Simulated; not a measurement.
# Angle-resolved view of the (100) face of fcc Al (6-atom slab), part 2 of 3

Wanted: the bands by layer, the work function or ionisation potential, and valence spectra of the (100) face of fcc Al (6-atom slab).

What experiments report for this system:
- Work function, clean Al(100): 4.41 eV (quoted literature experimental value). Quoted in “Microstructure, Corrosion and Mechanical Properties of TiC Particles/Al-5Mg Composite Fillers for Tungsten Arc Welding of 5083 Aluminum Alloy”, 2019, pmc:6766326.
- Band energy, surface-state band bottom at Gamma-bar, energy below Fermi level: 2.76 eV (angle-resolved UPS (He I); sputtered and annealed clean single-crystal surface; Band bottom from a parabolic fit to the photoemission dispersion; Table II credits the experimental values to ref. 10). Quoted in “Theoretical analysis of the electronic structure of the stable and metastable c(2x2) phases of Na on Al(001): Comparison with angle-resolved ultra-violet photoemission spectra”, 1998, arxiv:cond-mat/9808012.

DFT, PBEsol, plane-wave PAW, scalar-relativistic; PAW set soft_1.

So far, work function, upper face (eV): step 2 (relaxing the atoms) 4.32.

**3. Bands by layer (continued)**

Peaks of A(k,E) at the labelled points: for each region the eleven nearest the zero at most, each over 6 % of that point's highest, and the highest may be left out; weight and spread sum the levels within three half widths or 0.3 eV, so near peaks share levels. Peaks of the spectral function, the first 40 of 93 rows:

```csv
point,weight on,E (eV),A (1/eV),weight near the peak,rms spread of levels (eV)
"(½,0)",total,-2.74,12.86,2,0
"(½,0)",total,-2.14,12.5,2,0
"(½,0)",total,-1.44,13.14,2,0
"(½,0)",total,-1.08,13.08,4,0.133
"(½,0)",total,-0.8,13.19,4,0.133
"(½,0)",total,0.26,14.1,4,0.067
"(½,0)",total,0.38,14.4,4,0.067
"(½,0)",total,1.78,12.78,2,0
"(½,0)",top,-2.74,2.77,0.428,0
"(½,0)",top,-2.14,5.127,0.826,0
"(½,0)",top,-1.44,2.949,0.44,0
"(½,0)",top,-1.08,4.394,1.445,0.133
"(½,0)",top,-0.8,5.056,1.445,0.133
"(½,0)",top,0.26,4.706,1.38,0.066
"(½,0)",top,0.38,5.132,1.38,0.066
"(½,0)",top,1.78,4.441,0.695,0
"(½,0)",middle,-2.74,7.308,1.143,0
"(½,0)",middle,-2.14,2.236,0.347,0
"(½,0)",middle,-1.44,7.236,1.118,0
"(½,0)",middle,-1.08,4.292,1.109,0.131
"(½,0)",middle,-0.8,3.072,1.109,0.131
"(½,0)",middle,0.26,4.677,1.24,0.066
"(½,0)",middle,0.38,4.136,1.24,0.066
"(½,0)",middle,1.78,3.886,0.608,0
Γ,total,-7.68,6.185,1,0
Γ,total,-5.84,6.376,1,0
Γ,total,-3.66,6.215,1,0
Γ,total,-2.14,6.264,1,0
Γ,total,0.7,6.326,1,0
Γ,top,-7.68,2.055,0.332,0
Γ,top,-5.84,2.319,0.364,0
Γ,top,-3.66,2.389,0.384,0
Γ,top,-2.14,2.396,0.383,0
Γ,top,0.7,2.327,0.368,0
Γ,middle,-7.68,2.069,0.335,0
Γ,middle,-5.84,1.735,0.272,0
Γ,middle,-3.66,1.437,0.231,0
Γ,middle,-2.14,1.466,0.234,0
Γ,middle,0.7,1.65,0.261,0
"(0,½)",total,-6.46,12.67,2,0
```

The DOS has structure finer than the step of the table below, so its rows give means over 0.25 eV, whole bins alone (the curve runs from -12.7 to 1.57 eV). Peaks (eV: height): total -6.325: 1.88, -5.525: 2.23, -3.125: 2.64, -2.425: 2.89, -1.325: 2.87, 0.375: 2.90, 1.075: 3.30; Al 3p -5.525: 1.46, -3.125: 1.74, -2.325: 1.93, -1.225: 1.99, -0.225: 1.91, 0.475: 2.00, 1.075: 2.18; Al 3s -5.525: 0.756, -4.825: 0.670, -3.125: 0.865, -2.425: 0.932, -1.325: 0.820, 0.175: 0.813, 1.075: 0.881.

The DOS by E, zero at the Fermi level; means over each step; values in states/eV/cell:

```csv
E (eV),total,Al 3p,Al 3s
-11.50,0,0,1.5e-6
-11.25,0.00149,2.2e-4,0.00127
-11.00,0.0855,0.0160,0.0694
-10.75,0.294,0.0760,0.218
-10.50,0.361,0.136,0.225
-10.25,0.496,0.219,0.277
-10.00,0.708,0.348,0.360
-9.75,0.668,0.355,0.312
-9.50,0.743,0.428,0.314
-9.25,0.742,0.439,0.301
-9.00,0.941,0.568,0.372
-8.75,1.16,0.713,0.443
-8.50,0.938,0.592,0.344
-8.25,1.12,0.718,0.402
-8.00,1.15,0.749,0.396
-7.75,1.01,0.654,0.353
-7.50,1.49,0.966,0.520
-7.25,1.47,0.957,0.506
-7.00,1.37,0.903,0.467
-6.75,1.42,0.933,0.478
-6.50,1.41,0.929,0.476
-6.25,1.70,1.13,0.564
-6.00,1.20,0.796,0.393
-5.75,1.69,1.09,0.586
-5.50,2.10,1.38,0.712
-5.25,1.64,1.09,0.541
-5.00,1.74,1.15,0.577
-4.75,1.89,1.23,0.648
-4.50,1.87,1.23,0.626
-4.25,1.83,1.21,0.597
-4.00,1.79,1.21,0.558
-3.75,2.02,1.34,0.662
-3.50,2.08,1.33,0.719
-3.25,2.33,1.49,0.802
-3.00,2.43,1.65,0.748
-2.75,1.90,1.29,0.578
-2.50,2.51,1.67,0.799
-2.25,2.51,1.71,0.756
-2.00,2.30,1.68,0.573
-1.75,2.35,1.70,0.605
-1.50,2.42,1.69,0.675
-1.25,2.82,1.95,0.797
-1.00,2.71,1.86,0.767
-0.75,2.48,1.72,0.676
-0.50,2.32,1.67,0.570
-0.25,2.56,1.84,0.614
0.00,2.49,1.70,0.682
0.25,2.70,1.77,0.790
0.50,2.71,1.91,0.669
0.75,2.58,1.71,0.715
1.00,3.11,2.04,0.844
1.25,2.75,1.78,0.756
```

Sums over each group's atoms; a table of it gives point samples, which can step over narrow peaks. Table of DOS of the group by E, zero at the Fermi level; 7 of 10 lines; values in states/eV:

```csv
E (eV),other layers: Al 3p,layer 3: Al 3p,middle: Al 3p,layer 2: Al 3p,layer 1: Al 3p,other layers: Al 3s,layer 1: Al 3s
-12.68,0,0,0,0,0,0,0
-12.07,0,0,0,0,0,0,0
-11.47,0,0,0,0,0,0,0
-10.88,0.0142,0.00587,0.00587,0.00778,0.00644,0.0360,0.00863
-10.47,0.0383,0.0312,0.0312,0.0247,0.0136,0.0494,0.0112
-9.88,0.0940,0.0940,0.0940,0.0564,0.0376,0.116,0.0346
-9.28,0.126,0.0925,0.0925,0.0794,0.0465,0.104,0.0321
-8.68,0.209,0.137,0.137,0.143,0.0656,0.141,0.0626
-8.07,0.263,0.171,0.171,0.174,0.0886,0.151,0.0621
-7.47,0.338,0.165,0.165,0.240,0.0977,0.186,0.0996
-7.08,0.284,0.141,0.141,0.191,0.0926,0.150,0.0945
-6.47,0.293,0.165,0.165,0.192,0.101,0.150,0.0815
-5.88,0.287,0.150,0.150,0.177,0.110,0.164,0.0966
-5.28,0.312,0.230,0.230,0.186,0.126,0.193,0.113
-4.67,0.378,0.216,0.216,0.214,0.164,0.228,0.115
-4.08,0.364,0.229,0.229,0.214,0.150,0.186,0.106
-3.67,0.453,0.229,0.229,0.221,0.232,0.255,0.149
-3.08,0.537,0.331,0.331,0.266,0.271,0.286,0.172
-2.48,0.582,0.294,0.294,0.301,0.281,0.331,0.205
-1.88,0.610,0.269,0.269,0.273,0.337,0.206,0.124
-1.27,0.708,0.283,0.283,0.302,0.406,0.269,0.164
-0.68,0.596,0.227,0.227,0.234,0.362,0.216,0.133
-0.28,0.609,0.312,0.312,0.261,0.348,0.213,0.110
-0.07,0.588,0.304,0.304,0.207,0.382,0.213,0.102
0.33,0.684,0.265,0.265,0.278,0.405,0.263,0.116
0.93,0.678,0.296,0.296,0.265,0.413,0.289,0.114
1.52,0.713,0.258,0.258,0.270,0.443,0.202,0.0920
```

This run's widths, added to any smearing of the DOS itself: Gaussian 0.3 eV, Lorentzian 0.1 eV plus 0.05 an eV of depth. Intensity against binding energy, zero at the Fermi level; values in % of the maximum within 13 eV:

```csv
binding energy (eV),21.2 eV,150 eV,600 eV,1486.7 eV,5414.7 eV
-1,2.16,2.12,2.20,2.22,2.24
0,46.8,46.9,46.1,45.4,44.8
1,97.9,98.4,97.4,97.4,97.5
2,87.3,87.2,86.8,85.5,83.9
3,85.1,81.2,88.6,91.6,93.4
4,68.8,64.0,72.7,76.3,78.4
5,65.5,60.3,69.9,73.7,75.9
6,54.5,49.5,58.5,62.2,64.4
7,49.7,44.6,53.8,57.7,60.2
8,39.0,34.1,42.9,47.0,49.8
9,31.5,26.6,35.7,40.4,43.8
10,21.2,16.8,25.4,30.5,34.7
11,7.21,5.46,9.03,11.5,13.5
12,-,1.54,2.21,2.63,2.97
```

Maxima picked by a test of local sharpness, so broad peaks and shoulders can be missing; peaks within 0.45 eV of a curve's cut are left out. Valence peaks, by row:

```csv
photon energy (eV),binding energy (eV),height (% of the maximum within 13 eV),main shell,its share (%)
21.2,5.5,66.16,Al 3s,57.52
21.2,4.6,68.31,Al 3s,56.01
21.2,3.15,86.89,Al 3s,54.24
21.2,2.35,93.9,Al 3s,51.81
21.2,1.2,100,Al 3p,53.59
150,5.5,60.35,Al 3s,51.55
150,4.55,63.09,Al 3p,51.18
150,3.15,82.8,Al 3p,53.49
150,2.35,91.56,Al 3p,55.91
150,1.2,100,Al 3p,62.8
600,5.5,71.05,Al 3s,69.56
600,4.65,72.81,Al 3s,68.72
600,3.15,90.94,Al 3s,67.34
600,2.35,96.22,Al 3s,65.14
600,1.2,100,Al 3s,60.94
1487,6.3,61.83,Al 3s,82.23
1487,5.5,75.29,Al 3s,82.66
1487,4.65,76.94,Al 3s,82.36
1487,3.15,94.52,Al 3s,81.66
1487,2.4,97.68,Al 3s,80.38
1487,1.2,100,Al 3s,77.9
5415,6.3,64.28,Al 3s,93.76
5415,5.5,77.73,Al 3s,93.86
5415,4.65,79.48,Al 3s,93.8
5415,3.2,96.79,Al 3s,93.67
5415,2.4,98.23,Al 3s,93.04
5415,1.15,100,Al 3s,92.23
```

The planar mean, electrostatic potential oscillates, so the rows of the table below give means over windows of 1.02 Å about each position, cut where the curve ends. Its maxima inside the range that stand out by 2 % of the span (Å: eV): 8.0: -4.31, 9.0: -2.03, 10.0: -4.47, 11.0: -2.23, 12.0: -4.43, 13.1: -1.91, 14.1: -4.43, 15.1: -2.23, 16.1: -4.47, 17.1: -2.03, 18.1: -4.31. Its minima: 7.7: -4.85, 8.4: -5.06, 9.7: -5.12, 10.4: -5.18, 11.6: -5.11, 12.5: -5.07, 13.6: -5.07, 14.5: -5.11, 15.7: -5.18, 16.4: -5.12, 17.7: -5.06, 18.4: -4.85.

From the Fermi level. The planar mean, electrostatic potential by z; means over each step:

z (Å), planar mean, electrostatic potential (eV) and a bar from the least value:
```
     0.51       4.33 ##############################
     1.53       4.33 ##############################
     2.55       4.33 ##############################
     3.57       4.33 ##############################
     4.59       4.32 ##############################
     5.61       4.18 ##############################
     6.63       2.49 ########################
     7.65      -3.84 ###
     8.67      -3.76 ###
     9.69      -4.41 #
    10.71      -3.89 ###
    11.73      -4.52 
    12.75      -3.63 ###
    13.77      -4.50 
    14.79      -3.78 ###
    15.81      -4.65 
    16.83      -3.57 ####
    17.85      -4.53 
    18.87      -1.65 ##########
    19.89       3.62 ############################
    20.91       4.28 ##############################
    21.93       4.32 ##############################
    22.95       4.33 ##############################
    23.97       4.33 ##############################
    24.99       4.33 ##############################
```

The intensity has structure finer than the step of the table below, so its rows give means over 0.5 eV, whole bins alone (the curve runs from -12.7 to 1.38 eV). Peaks (eV: height): Al K-beta -1.23: 99.9; Al K-beta, E along x -2.33: 96.1; Al K-beta, E along y -2.33: 96.1; Al K-beta, E along z -0.93: 112; Al L2,3 -3.23: 96.8, -2.42: 98.3, -1.12: 99.8.

Shapes are the site's partial DOS without matrix elements, which overweights lines from ligand s bands. The intensity by emission energy less the core level's binding energy, zero at the Fermi level; means over each step; values in % of the unpolarised maximum:

```csv
emission energy less the core level's binding energy (eV),Al K-beta,"Al K-beta, E along x","Al K-beta, E along y","Al K-beta, E along z","Al L2,3"
-12.0,2.69,2.74,2.74,2.59,2.54
-11.5,3.92,3.97,3.97,3.81,5.00
-11.0,6.58,6.66,6.66,6.42,13.9
-10.5,11.5,11.7,11.7,11.1,26.7
-10.0,17.9,18.2,18.2,17.1,35.7
-9.5,24.1,24.9,24.9,22.4,38.7
-9.0,30.6,31.2,31.2,29.4,44.1
-8.5,36.2,37.1,37.1,34.5,47.3
-8.0,41.1,42.4,42.4,38.3,49.4
-7.5,47.0,47.6,47.6,45.6,56.7
-7.0,51.2,52.3,52.3,49.2,59.6
-6.5,54.6,57.1,57.1,49.5,61.8
-6.0,58.2,60.5,60.5,53.6,64.2
-5.5,64.2,65.7,65.7,61.2,75.5
-5.0,66.7,68.9,68.9,62.2,74.8
-4.5,69.4,73.6,73.6,60.9,77.7
-4.0,72.6,77.8,77.8,62.2,77.2
-3.5,78.4,83.1,83.1,69.2,90.0
-3.0,84.2,89.5,89.5,73.5,91.2
-2.5,89.2,94.4,94.4,78.6,92.2
-2.0,93.9,92.5,92.5,96.6,81.6
-1.5,97.3,91.0,91.0,110,88.6
-1.0,98.1,90.9,90.9,112,95.8
-0.5,88.5,80.3,80.3,102,79.3
0.0,53.4,48.2,48.2,56.5,42.4
0.5,15.8,14.3,14.3,16.4,2.06
1.0,7.10,6.65,6.65,7.45,0.995
```

Sums over each group's atoms; left-over states aren't shared out by site. Site centres, by row:

```csv
group,element,shell,occupied states,centre of occupied part (eV),centre up to the window's top (eV)
layer 1,Al,3s,1.09,-4.235,-3.533
layer 1,Al,3p,1.866,-3.322,-2.191
layer 2,Al,3s,0.9011,-4.959,-3.785
layer 2,Al,3p,2.054,-4.358,-3.507
layer 3,Al,3s,0.921,-4.779,-3.705
layer 3,Al,3p,2.038,-4.291,-3.363
middle,Al,3s,0.921,-4.779,-3.705
middle,Al,3p,2.038,-4.291,-3.363
other layers,Al,3s,1.991,-4.562,-3.652
other layers,Al,3p,3.92,-3.865,-2.835
```

Shapes are the site's partial DOS without matrix elements, which overweights lines from ligand s bands. Emission peaks, by row:

```csv
line,energy (eV),height (%)
Al K-beta,-1.2,100
"Al K-beta, E along x",-2.35,96.18
"Al K-beta, E along x",-1.2,93.89
"Al K-beta, E along y",-2.35,96.18
"Al K-beta, E along y",-1.2,93.89
"Al K-beta, E along z",-5.25,62.45
"Al K-beta, E along z",-3.1,73.95
"Al K-beta, E along z",-0.95,112.2
"Al L2,3",-7.25,59.77
"Al L2,3",-6.3,63.66
"Al L2,3",-5.5,77.93
"Al L2,3",-4.65,78.71
"Al L2,3",-3.2,97.12
"Al L2,3",-2.4,98.84
"Al L2,3",-1.15,100
"Al L2,3",-0.25,77.27
```

Recipe: projected DOS times atomic cross section and asymmetry factor (unpolarised light, 54.7° from the beam), occupied states only, Fermi edge at 300 K, a Lorentzian width of 0.1 eV growing by 0.05 eV per eV of binding energy, and a resolution of 0.3 eV. Each atom is damped by exp[−depth/(λ cos θ)], θ = 75° from the normal, λ from the universal curve. Curves are cut 10 eV under the photon energy, above any shell that the free atom's threshold puts out of reach, or at the lower edge of the window: 11.2 eV at 21.2 eV, 12.8 eV at 150 eV, 12.8 eV at 600 eV, 12.8 eV at 1486.7 eV and 12.8 eV at 5414.7 eV. Matrix elements of the solid and inelastic losses aren't modelled, nor non-dipole terms, which matter above 3 keV.

Share of each shell in the spectrum's area (%), by photon energy:

```csv
shell,21.2 eV,150 eV,600 eV,1486.7 eV,5414.7 eV
Al 3s,53.2,45.1,66.6,81.3,93.5
Al 3p,46.8,54.9,33.4,18.7,6.5
```

Cross sections used, in Mb an electron:

```csv
shell,21.2 eV,150 eV,600 eV,1486.7 eV,5414.7 eV
Al 3s,0.15,0.028,0.0025,3.5e-4,1.3e-5
Al 3p,0.070,0.018,6.3e-4,4.0e-5,4.4e-7
```

Regions along c: top from 15.1 to 22.1 Å, middle from 11.1 to 15.1 Å.

States with weight above 0.08 nearest the zero at (½,0) of the zone, within the window kept, -8.0 to 1.9 eV (levels that the program groups as degenerate share a row):

```csv
E (eV),"weight, total","weight, top","weight, middle"
-2.74,2.00,0.43,1.14
-2.13,2.00,0.83,0.35
-1.44,2.00,0.44,1.12
-1.07,2.00,0.67,0.65
-0.81,2.00,0.77,0.45
0.25,2.00,0.66,0.68
0.38,2.00,0.72,0.56
1.78,2.00,0.69,0.61
```

States with weight above 0.08 nearest the zero at Γ of the zone, within the window kept, -8.0 to 1.9 eV (levels that the program groups as degenerate share a row):

```csv
E (eV),"weight, total","weight, top","weight, middle"
-7.67,1.00,0.33,0.34
-5.84,1.00,0.36,0.27
-3.67,1.00,0.38,0.23
-2.13,1.00,0.38,0.23
0.70,1.00,0.37,0.26
```

States with weight above 0.08 nearest the zero at (0,½) of the zone, within the window kept, -8.0 to 1.9 eV (levels that the program groups as degenerate share a row):

```csv
E (eV),"weight, total","weight, top","weight, middle"
-6.47,2.00,0.43,1.14
-5.82,2.00,0.82,0.36
-4.71,2.00,0.68,0.65
-3.33,2.00,0.67,0.66
-1.53,2.00,0.72,0.57
0.61,2.00,0.77,0.45
```

States with weight above 0.08 nearest the zero at (½,½) of the zone, within the window kept, -8.0 to 1.9 eV (levels that the program groups as degenerate share a row):

```csv
E (eV),"weight, total","weight, top","weight, middle"
-6.47,2.00,0.43,1.14
-5.82,2.00,0.82,0.36
-4.71,2.00,0.68,0.65
-3.33,2.00,0.67,0.66
-1.53,2.00,0.72,0.57
0.61,2.00,0.77,0.45
```

The largest force component on a free atom is 0.022 eV/Å, so the atoms are at rest for these settings too. At the Fermi level the DOS is 2.43 states/eV a cell, and on the broadened curves Al 3p holds 68 % of the total there.

Cost of the run (SCF, states at listed k-points and DOS, PBEsol, Al, 6 atoms, k-mesh 18×18×1, cutoff 420 eV): 2.8 s of wall time on 8 threads of Arm Neoverse V2, shared host.

(Part 2 of 3 ends here.)

[Logs are printed without paths, hosts, clocks, repeated set-up lines and the standing remarks that a program may print on its own settings, such as how far it seeks lower states.]

[Hosts, paths, dates, database ids (printed as entryN), source tags and the programs' standing remarks are cut or masked in the printed files.]

[Maps of the electrostatic potential energy from the program leave out the sawtooth potential of an applied field or a dipole correction, so their vacuum need not be flat; work functions include it.]
